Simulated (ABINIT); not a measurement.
# A GW chain in ABINIT: SiO2 (P2_1), part 2 of 3

Aim: the G0W0 gap of SiO2 (P2_1) on LDA, step by step.

ABINIT 10.8.3; LDA and many-body steps on it, plane waves. Known limits of the many-body steps: not at the basis limit; coarse k mesh.

So far. Step 2 (Ground state): The gap is direct, at Γ.

**3. Bands along the symmetry lines**

Level of this step: DFT, LDA, plane waves, norm-conserving pseudopotentials (ABINIT).

Levels along a band path, at the cheap level, show where the edges lie and whether the meshes to come will hold them.

The input, run.abi:

```
acell 3*1.0 Angstrom
rprim 
  4.930783721800 0.000000000000 -0.000000000000
  0.000000000000 8.179713660000 0.000000000000
  -2.378049316600 0.000000000000 4.404031359800
ntypat 2
znucl 14 8
natom 12
typat 1 1 1 1 2 2 2 2 2 2 2 2
xred 
  0.581462140000 0.937782600000 0.349491010000
  0.745753340000 0.563659710000 0.306219100000
  0.418537860000 0.437782600000 0.650508990000
  0.254246660000 0.063659710000 0.693780900000
  0.451179880000 0.946266160000 0.590215940000
  0.650775940000 0.750688990000 0.309444700000
  0.109105450000 0.545415150000 0.534099710000
  0.677503320000 0.511286390000 0.969438490000
  0.548820120000 0.446266160000 0.409784060000
  0.349224060000 0.250688990000 0.690555300000
  0.890894550000 0.045415150000 0.465900290000
  0.322496680000 0.011286390000 0.030561510000
pp_dirpath "pseudos"
pseudos "Si.upf, O.upf"
ecut 36
iscf -2
irdden 1
kptopt 0
nkpt 41
kpt 
  0.00000000 0.00000000 0.00000000
  0.00000000 0.12500000 0.00000000
  0.00000000 0.25000000 0.00000000
  0.00000000 0.37500000 0.00000000
  0.00000000 0.50000000 0.00000000
  0.00000000 0.50000000 0.12500000
  0.00000000 0.50000000 0.25000000
  0.00000000 0.50000000 0.37500000
  0.00000000 0.50000000 0.50000000
  0.00000000 0.37500000 0.50000000
  0.00000000 0.25000000 0.50000000
  0.00000000 0.12500000 0.50000000
  0.00000000 0.00000000 0.50000000
  0.00000000 0.00000000 0.37500000
  0.00000000 0.00000000 0.25000000
  0.00000000 0.00000000 0.12500000
  0.00000000 0.00000000 0.00000000
  -0.12500000 0.00000000 0.12500000
  -0.25000000 0.00000000 0.25000000
  -0.37500000 0.00000000 0.37500000
  -0.50000000 0.00000000 0.50000000
  -0.50000000 0.12500000 0.50000000
  -0.50000000 0.25000000 0.50000000
  -0.50000000 0.37500000 0.50000000
  -0.50000000 0.50000000 0.50000000
  -0.37500000 0.50000000 0.37500000
  -0.25000000 0.50000000 0.25000000
  -0.12500000 0.50000000 0.12500000
  0.00000000 0.50000000 0.00000000
  -0.12500000 0.50000000 0.00000000
  -0.25000000 0.50000000 0.00000000
  -0.37500000 0.50000000 0.00000000
  -0.50000000 0.50000000 0.00000000
  -0.50000000 0.37500000 0.00000000
  -0.50000000 0.25000000 0.00000000
  -0.50000000 0.12500000 0.00000000
  -0.50000000 0.00000000 0.00000000
  -0.37500000 0.00000000 0.00000000
  -0.25000000 0.00000000 0.00000000
  -0.12500000 0.00000000 0.00000000
  0.00000000 0.00000000 0.00000000
istwfk *1
nband 47
nbdbuf 10
tolwfr 1e-07
nstep 50
prtwf 0
prtvol 0
indata_prefix "in"
outdata_prefix "out"
tmpdata_prefix "tmp"
```

Command:

```console
$ OMP_NUM_THREADS=1 mpirun -n 8 abinit run.abi > log
```

Numbers of over 12 decimals in the logs are rounded to 6 here.

The program printed:

```text
.Version 10.8.3 of ABINIT. v10.8.2 released Aug 2026.

 Symmetries : space group P2_1 (#  4); Bravais mP (primitive monocl.)
[... echo of the input left out ...]
== DATASET  1 ==================================================================
-   mpi_nproc: 8, omp_nthreads: 1 (-1 if OMP is not activated)

--- !DatasetInfo
iteration_state: {dtset: 1, }
dimensions: {natom: 12, nkpt: 41, mband: 47, nsppol: 1, nspinor: 1, nspden: 1, mpw: 12412, }
cutoff_energies: {ecut:  36.0, pawecutdg:  -1.0, }
electrons: {nelect:   6.40000000E+01, charge:   0.00000000E+00, occopt:   1.00000000E+00, tsmear:   1.00000000E-02, }

 Real(R)+Recip(G) space primitive vectors, cartesian coordinates (Bohr,Bohr^-1):
 R(1)=  9.3178308  0.0000000  0.0000000  G(1)=  0.1073211  0.0000000  0.0579503
 R(2)=  0.0000000 15.4574186  0.0000000  G(2)=  0.0000000  0.0646939  0.0000000
 R(3)= -4.4938619  0.0000000  8.3224131  G(3)=  0.0000000  0.0000000  0.1201575
 Unit cell volume ucvol=  1.1986739E+03 bohr^3
 Angles (23,13,12)=  9.00000000E+01  1.18367761E+02  9.00000000E+01 degrees

 getcut: wavevector=  0.0000  0.0000  0.0000  ngfft=  54  90  54
         ecut(hartree)=     36.000   => boxcut(ratio)=   2.11408

--- Pseudopotential description ------------------------------------------------
- Si Generated using ONCVPSP code by D. R. Hamann
- 14.00000   4.00000  180309                  znucl, zion, pspdat
12 -1012 2 -1 1510                            pspcod,pspxc,lmax,lloc,mmax
     nproj     2     2     2
  pspatm : epsatm=    6.67003958
         --- l  ekb(1:nproj) -->
             0    5.565958    0.856966
             1    2.726111    0.629828
             2   -2.124804   -0.444604
 pspatm: atomic psp has been read  and splines computed

- O Generated using ONCVPSP code by D. R. Hamann
-  8.00000   6.00000  201201                  znucl, zion, pspdat
12 -1012 2 -1 926                             pspcod,pspxc,lmax,lloc,mmax
     nproj     2     2     1
  pspatm : epsatm=    6.27558587
         --- l  ekb(1:nproj) -->
[...]
2   -1.033686
 pspatm: atomic psp has been read  and splines computed

--------------------------------------------------------------------------------

================================================================================
 prteigrs : about to open file out_EIG
 Non-SCF case, kpt    1 (  0.00000  0.00000  0.00000), residuals and eigenvalues=
  9.08E-08  4.25E-08  2.64E-08  1.70E-08  1.27E-08  9.25E-08  1.83E-08  1.51E-08
  9.79E-08  5.66E-08  4.11E-08  6.73E-08  5.42E-08  4.57E-08  3.05E-08  5.22E-08
  2.34E-08  8.71E-08  4.98E-08  9.15E-08  9.59E-08  9.46E-08  5.48E-08  3.81E-08
[...]
1.30E-06  4.21E-06  2.18E-05  1.73E-05  2.67E-04  2.54E-04  1.58E-04
 -7.3872E-01 -7.2232E-01 -6.8514E-01 -6.6005E-01 -6.5909E-01 -6.5908E-01
 -6.5799E-01 -6.5780E-01 -3.9067E-01 -3.4500E-01 -2.7975E-01 -2.5193E-01
[...]
--- !ResultsGS
iteration_state: {dtset: 1, }
comment   : Summary of ground state results
lattice_vectors:
- [  9.3178308,   0.0000000,  -0.0000000, ]
- [  0.0000000,  15.4574186,   0.0000000, ]
- [ -4.4938619,   0.0000000,   8.3224131, ]
lattice_lengths: [   9.31783,   15.45742,    9.45819, ]
lattice_angles: [ 90.000, 118.368,  90.000, ] # degrees, (23, 13, 12)
lattice_volume:   1.1986739E+03
convergence: {deltae:  0.000E+00, res2:  0.000E+00, residm:  9.970E-08, diffor:  0.000E+00, }
etotal    :  -1.49740703E+02
entropy   :   0.00000000E+00
fermie    :  -3.73904026E-02
cartesian_stress_tensor: null
pressure_GPa: null
xred      :
- [  5.8146E-01,   9.3778E-01,   3.4949E-01, Si]
- [  7.4575E-01,   5.6366E-01,   3.0622E-01, Si]
- [  4.1854E-01,   4.3778E-01,   6.5051E-01, Si]
- [  2.5425E-01,   6.3660E-02,   6.9378E-01, Si]
- [  4.5118E-01,   9.4627E-01,   5.9022E-01,  O]
- [  6.5078E-01,   7.5069E-01,   3.0944E-01,  O]
- [  1.0911E-01,   5.4542E-01,   5.3410E-01,  O]
[...]
- [  8.9089E-01,   4.5415E-02,   4.6590E-01,  O]
- [  3.2250E-01,   1.1286E-02,   3.0562E-02,  O]
cartesian_forces: null
force_length_stats: {min: null, max: null, mean: null, }

 Integrated electronic density in atomic spheres:
 ------------------------------------------------
 Atom  Sphere_radius  Integrated_density
[...]
================================================================================

 ----iterations are completed or convergence reached----

 Mean square residual over all n,k,spin=   51.115E-09; max=  99.702E-09
 reduced coordinates (array xred) for   12 atoms
[...]
0.890894550000      0.045415150000      0.465900290000
       0.322496680000      0.011286390000      0.030561510000

 cartesian coordinates (angstrom) at end:
    1      2.035957     7.670793     1.539169
    2      2.948944     4.610575     1.348599
    3      0.516777     3.580936     2.864862
[...]
11      3.284874     0.371483     2.051839
   12      1.517485     0.092319     0.134594
 length scales=  1.889726125908  1.889726125908  1.889726125908 bohr
              =  1.000000000000  1.000000000000  1.000000000000 angstroms
 prteigrs : about to open file out_EIG
 Eigenvalues (hartree) for nkpt=  41  k points:
 kpt#   1, nband= 47, wtk=  1.00000, kpt=  0.0000  0.0000  0.0000 (reduced coord)
[...]
kpt#   2, nband= 47, wtk=  1.00000, kpt=  0.0000  0.1250  0.0000 (reduced coord)
[...]
kpt#   3, nband= 47, wtk=  1.00000, kpt=  0.0000  0.2500  0.0000 (reduced coord)
[...]
kpt#  40, nband= 47, wtk=  1.00000, kpt= -0.1250  0.0000  0.0000 (reduced coord)
[...]
0.34969    0.35809    0.37261    0.38221    0.39517    0.40547    0.42220
 kpt#  41, nband= 47, wtk=  1.00000, kpt=  0.0000  0.0000  0.0000 (reduced coord)
[...]
-0.10161   -0.10002   -0.08571   -0.06439   -0.05867   -0.05037   -0.04247   -0.03739
   0.16673    0.25305    0.27289    0.28887    0.29085    0.30920    0.32705    0.34059
   0.35138    0.36110    0.37816    0.38026    0.40357    0.40814    0.42960

== END DATASET(S) ==============================================================
================================================================================

 -outvars: echo values of variables after computation  --------
            nband          47
             nkpt          41
          spgroup           4
 [... the other variables as echoed above ...]

 Calculation completed.
```

It took 82 s on 8 MPI ranks of Arm Neoverse V2, shared host; peak memory 1.1 GiB.

Numbers from this step:

```yaml
gap: 5.554 eV
k_of_the_valence_top: 0, 0, 0.125
k_of_the_conduction_bottom: 0, 0, 0
least_direct_gap: 5.554 eV
```

The gap is 5.554 eV, as in the run before at this level.

Electronic bands along the path, in eV, zero at the top of the highest filled band:

```csv
point,band 29,band 30,band 31,band 32,band 33,band 34,band 35,band 36
Γ,-0.58,-0.35,-0.14,0.00,5.55,7.90,8.44,8.88
halfway,-0.62,-0.33,-0.20,-0.10,5.79,7.24,8.70,8.89
Z,-0.37,-0.37,-0.26,-0.26,6.42,6.42,8.81,8.81
halfway,-0.55,-0.55,-0.31,-0.31,7.06,7.06,8.93,8.93
D,-0.67,-0.67,-0.35,-0.35,8.20,8.20,8.50,8.50
halfway,-0.76,-0.70,-0.51,-0.11,7.96,8.19,8.69,8.74
B,-0.84,-0.74,-0.56,0.00,7.85,8.13,8.87,9.02
halfway,-0.73,-0.47,-0.33,0.00,6.33,8.41,8.59,8.98
Γ,-0.58,-0.35,-0.14,0.00,5.55,7.90,8.44,8.88
halfway,-0.56,-0.52,-0.22,-0.08,6.37,8.36,8.64,9.10
A,-0.77,-0.62,-0.50,-0.05,7.99,8.07,8.86,9.25
halfway,-0.74,-0.60,-0.48,-0.14,8.08,8.14,8.78,9.01
E,-0.64,-0.64,-0.34,-0.34,8.24,8.24,8.70,8.70
halfway,-0.52,-0.52,-0.29,-0.29,7.09,7.09,9.04,9.04
Z,-0.37,-0.37,-0.26,-0.26,6.42,6.42,8.81,8.81
halfway,-0.55,-0.55,-0.31,-0.31,7.08,7.08,9.10,9.10
C2,-0.60,-0.60,-0.48,-0.48,8.23,8.23,8.62,8.62
halfway,-0.67,-0.65,-0.49,-0.32,8.05,8.12,8.79,9.00
Y2,-0.69,-0.67,-0.50,-0.23,7.95,8.04,8.99,9.42
halfway,-0.59,-0.46,-0.23,-0.16,6.35,8.45,8.70,9.05
Γ,-0.58,-0.35,-0.14,0.00,5.55,7.90,8.44,8.88
```

**4. Empty states on the mesh, 2×1×2 mesh, 339 bands**

The sums over transitions need many empty states on a uniform mesh; this step solves for them.

The input, run.abi:

```
acell 3*1.0 Angstrom
rprim 
  4.930783721800 0.000000000000 -0.000000000000
  0.000000000000 8.179713660000 0.000000000000
  -2.378049316600 0.000000000000 4.404031359800
ntypat 2
znucl 14 8
natom 12
typat 1 1 1 1 2 2 2 2 2 2 2 2
xred 
  0.581462140000 0.937782600000 0.349491010000
  0.745753340000 0.563659710000 0.306219100000
  0.418537860000 0.437782600000 0.650508990000
  0.254246660000 0.063659710000 0.693780900000
  0.451179880000 0.946266160000 0.590215940000
  0.650775940000 0.750688990000 0.309444700000
  0.109105450000 0.545415150000 0.534099710000
  0.677503320000 0.511286390000 0.969438490000
  0.548820120000 0.446266160000 0.409784060000
  0.349224060000 0.250688990000 0.690555300000
  0.890894550000 0.045415150000 0.465900290000
  0.322496680000 0.011286390000 0.030561510000
pp_dirpath "pseudos"
pseudos "Si.upf, O.upf"
ecut 36
ngkpt 2 1 2
nshiftk 1
shiftk 0 0 0
kptopt 1
chksymbreak 0
iscf -2
irdden 1
istwfk *1
nband 339
nbdbuf 30
tolwfr 1e-09
nstep 60
prtvol 0
indata_prefix "in"
outdata_prefix "out"
tmpdata_prefix "tmp"
```

Command:

```console
$ OMP_NUM_THREADS=2 mpirun -n 4 abinit run.abi > log
```

The program printed:

```text
.Version 10.8.3 of ABINIT. v10.8.2 released Aug 2026.

 Symmetries : space group P2_1 (#  4); Bravais mP (primitive monocl.)
[... echo of the input left out ...]
== DATASET  1 ==================================================================
-   mpi_nproc: 4, omp_nthreads: 2 (-1 if OMP is not activated)

--- !DatasetInfo
iteration_state: {dtset: 1, }
dimensions: {natom: 12, nkpt: 4, mband: 339, nsppol: 1, nspinor: 1, nspden: 1, mpw: 12398, }
cutoff_energies: {ecut:  36.0, pawecutdg:  -1.0, }
electrons: {nelect:   6.40000000E+01, charge:   0.00000000E+00, occopt:   1.00000000E+00, tsmear:   1.00000000E-02, }

 Real(R)+Recip(G) space primitive vectors, cartesian coordinates (Bohr,Bohr^-1):
 R(1)=  9.3178308  0.0000000  0.0000000  G(1)=  0.1073211  0.0000000  0.0579503
 R(2)=  0.0000000 15.4574186  0.0000000  G(2)=  0.0000000  0.0646939  0.0000000
 R(3)= -4.4938619  0.0000000  8.3224131  G(3)=  0.0000000  0.0000000  0.1201575
 Unit cell volume ucvol=  1.1986739E+03 bohr^3
 Angles (23,13,12)=  9.00000000E+01  1.18367761E+02  9.00000000E+01 degrees

 getcut: wavevector=  0.0000  0.0000  0.0000  ngfft=  54  90  54
         ecut(hartree)=     36.000   => boxcut(ratio)=   2.11408

--- Pseudopotential description ------------------------------------------------
- Si Generated using ONCVPSP code by D. R. Hamann
- 14.00000   4.00000  180309                  znucl, zion, pspdat
12 -1012 2 -1 1510                            pspcod,pspxc,lmax,lloc,mmax
     nproj     2     2     2
  pspatm : epsatm=    6.67003958
         --- l  ekb(1:nproj) -->
             0    5.565958    0.856966
             1    2.726111    0.629828
             2   -2.124804   -0.444604
 pspatm: atomic psp has been read  and splines computed

- O Generated using ONCVPSP code by D. R. Hamann
-  8.00000   6.00000  201201                  znucl, zion, pspdat
12 -1012 2 -1 926                             pspcod,pspxc,lmax,lloc,mmax
     nproj     2     2     1
  pspatm : epsatm=    6.27558587
         --- l  ekb(1:nproj) -->
[...]
2   -1.033686
 pspatm: atomic psp has been read  and splines computed

--------------------------------------------------------------------------------

================================================================================
 prteigrs : about to open file out_EIG
 Non-SCF case, kpt    1 (  0.00000  0.00000  0.00000), residuals and eigenvalues=
  3.86E-11  3.90E-11  6.16E-11  7.61E-11  6.02E-11  8.18E-11  8.41E-11  7.22E-11
  5.58E-10  1.10E-10  1.81E-10  1.54E-10  1.70E-10  1.13E-10  1.45E-10  1.71E-10
  1.50E-10  1.23E-10  1.13E-10  1.42E-10  1.04E-10  1.08E-10  1.63E-10  1.15E-10
[...]
-7.3872E-01 -7.2232E-01 -6.8514E-01 -6.6005E-01 -6.5909E-01 -6.5908E-01
 -6.5799E-01 -6.5780E-01 -3.9067E-01 -3.4500E-01 -2.7975E-01 -2.5193E-01
 -2.4725E-01 -2.4162E-01 -2.4080E-01 -2.3197E-01 -1.4812E-01 -1.3727E-01
[...]
2.7959E+00  2.8148E+00  2.8228E+00  2.8245E+00  2.8356E+00  2.8471E+00
  2.8520E+00  2.8592E+00  2.8654E+00  2.8732E+00  2.8769E+00  2.8779E+00
[...]
prteigrs : prtvol=0 or 1, do not print more k-points.

--- !ResultsGS
iteration_state: {dtset: 1, }
comment   : Summary of ground state results
lattice_vectors:
- [  9.3178308,   0.0000000,  -0.0000000, ]
- [  0.0000000,  15.4574186,   0.0000000, ]
- [ -4.4938619,   0.0000000,   8.3224131, ]
lattice_lengths: [   9.31783,   15.45742,    9.45819, ]
lattice_angles: [ 90.000, 118.368,  90.000, ] # degrees, (23, 13, 12)
lattice_volume:   1.1986739E+03
convergence: {deltae:  0.000E+00, res2:  0.000E+00, residm:  9.952E-10, diffor:  0.000E+00, }
etotal    :  -1.49740703E+02
entropy   :   0.00000000E+00
fermie    :  -3.73904026E-02
cartesian_stress_tensor: null
pressure_GPa: null
xred      :
- [  5.8146E-01,   9.3778E-01,   3.4949E-01, Si]
- [  7.4575E-01,   5.6366E-01,   3.0622E-01, Si]
- [  4.1854E-01,   4.3778E-01,   6.5051E-01, Si]
- [  2.5425E-01,   6.3660E-02,   6.9378E-01, Si]
- [  4.5118E-01,   9.4627E-01,   5.9022E-01,  O]
- [  6.5078E-01,   7.5069E-01,   3.0944E-01,  O]
- [  1.0911E-01,   5.4542E-01,   5.3410E-01,  O]
[...]
- [  8.9089E-01,   4.5415E-02,   4.6590E-01,  O]
- [  3.2250E-01,   1.1286E-02,   3.0562E-02,  O]
cartesian_forces: null
force_length_stats: {min: null, max: null, mean: null, }

 Integrated electronic density in atomic spheres:
 ------------------------------------------------
 Atom  Sphere_radius  Integrated_density
[...]
================================================================================

 ----iterations are completed or convergence reached----

 Mean square residual over all n,k,spin=   35.448E-11; max=  99.521E-11
 reduced coordinates (array xred) for   12 atoms
[...]
0.322496680000      0.011286390000      0.030561510000

 cartesian coordinates (angstrom) at end:
    1      2.035957     7.670793     1.539169
    2      2.948944     4.610575     1.348599
    3      0.516777     3.580936     2.864862
[...]
11      3.284874     0.371483     2.051839
   12      1.517485     0.092319     0.134594
 length scales=  1.889726125908  1.889726125908  1.889726125908 bohr
              =  1.000000000000  1.000000000000  1.000000000000 angstroms
 prteigrs : about to open file out_EIG
 Eigenvalues (hartree) for nkpt=   4  k points:
 kpt#   1, nband=339, wtk=  0.25000, kpt=  0.0000  0.0000  0.0000 (reduced coord)
[...]
2.77192    2.77486    2.78533    2.79379    2.79589    2.81475    2.82285    2.82448
   2.83558    2.84706    2.85201    2.85922    2.86539    2.87324    2.87688    2.87787
   2.88934    2.90337    2.91177
 prteigrs : prtvol=0 or 1, do not print more k-points.

== END DATASET(S) ==============================================================
================================================================================

 -outvars: echo values of variables after computation  --------
            nband         339
             nkpt           4
          spgroup           4
 [... the other variables as echoed above ...]

 Calculation completed.
```

Wall time 2.8 min (4 MPI ranks); peak memory 0.67 GiB.

Numbers from this step:

| Quantity | Value |
| --- | --- |
| gap | 5.554 eV |
| k of the valence top | 0, 0, 0 |
| k of the conduction bottom | 0, 0, 0 |
| least direct gap | 5.554 eV |
| k points computed | 4 |
| lowest point of the top converged band, above the valence top | 74.3235 eV |

On this mesh the gap is 5.554 eV.

(Part 2 of 3 ends here.)

[Paths, hosts, dates, memory and timing lines, banners, echoed tables and standing remarks are left out of the program output.]

[Logs are printed without paths, hosts, clocks, repeated set-up lines and the standing remarks that a program may print on its own settings, such as how far it seeks lower states.]

[Runs of the session that timed out or met a known fault of the program may be left out.]

[Hosts, paths, dates, database ids (printed as entryN), source tags and the programs' standing remarks are cut or masked in the printed files.]

[G0W0 gaps are taken among the corrected bands and points alone; a level outside them can change the order at an edge.]

[Where the unnamed code stands beside ABINIT at settings called matched, ABINIT's density can come from a denser mesh and the files from another edition; pairs whose starting gaps differed by over 0.03 eV were left out, so agreement reads better than it is.]
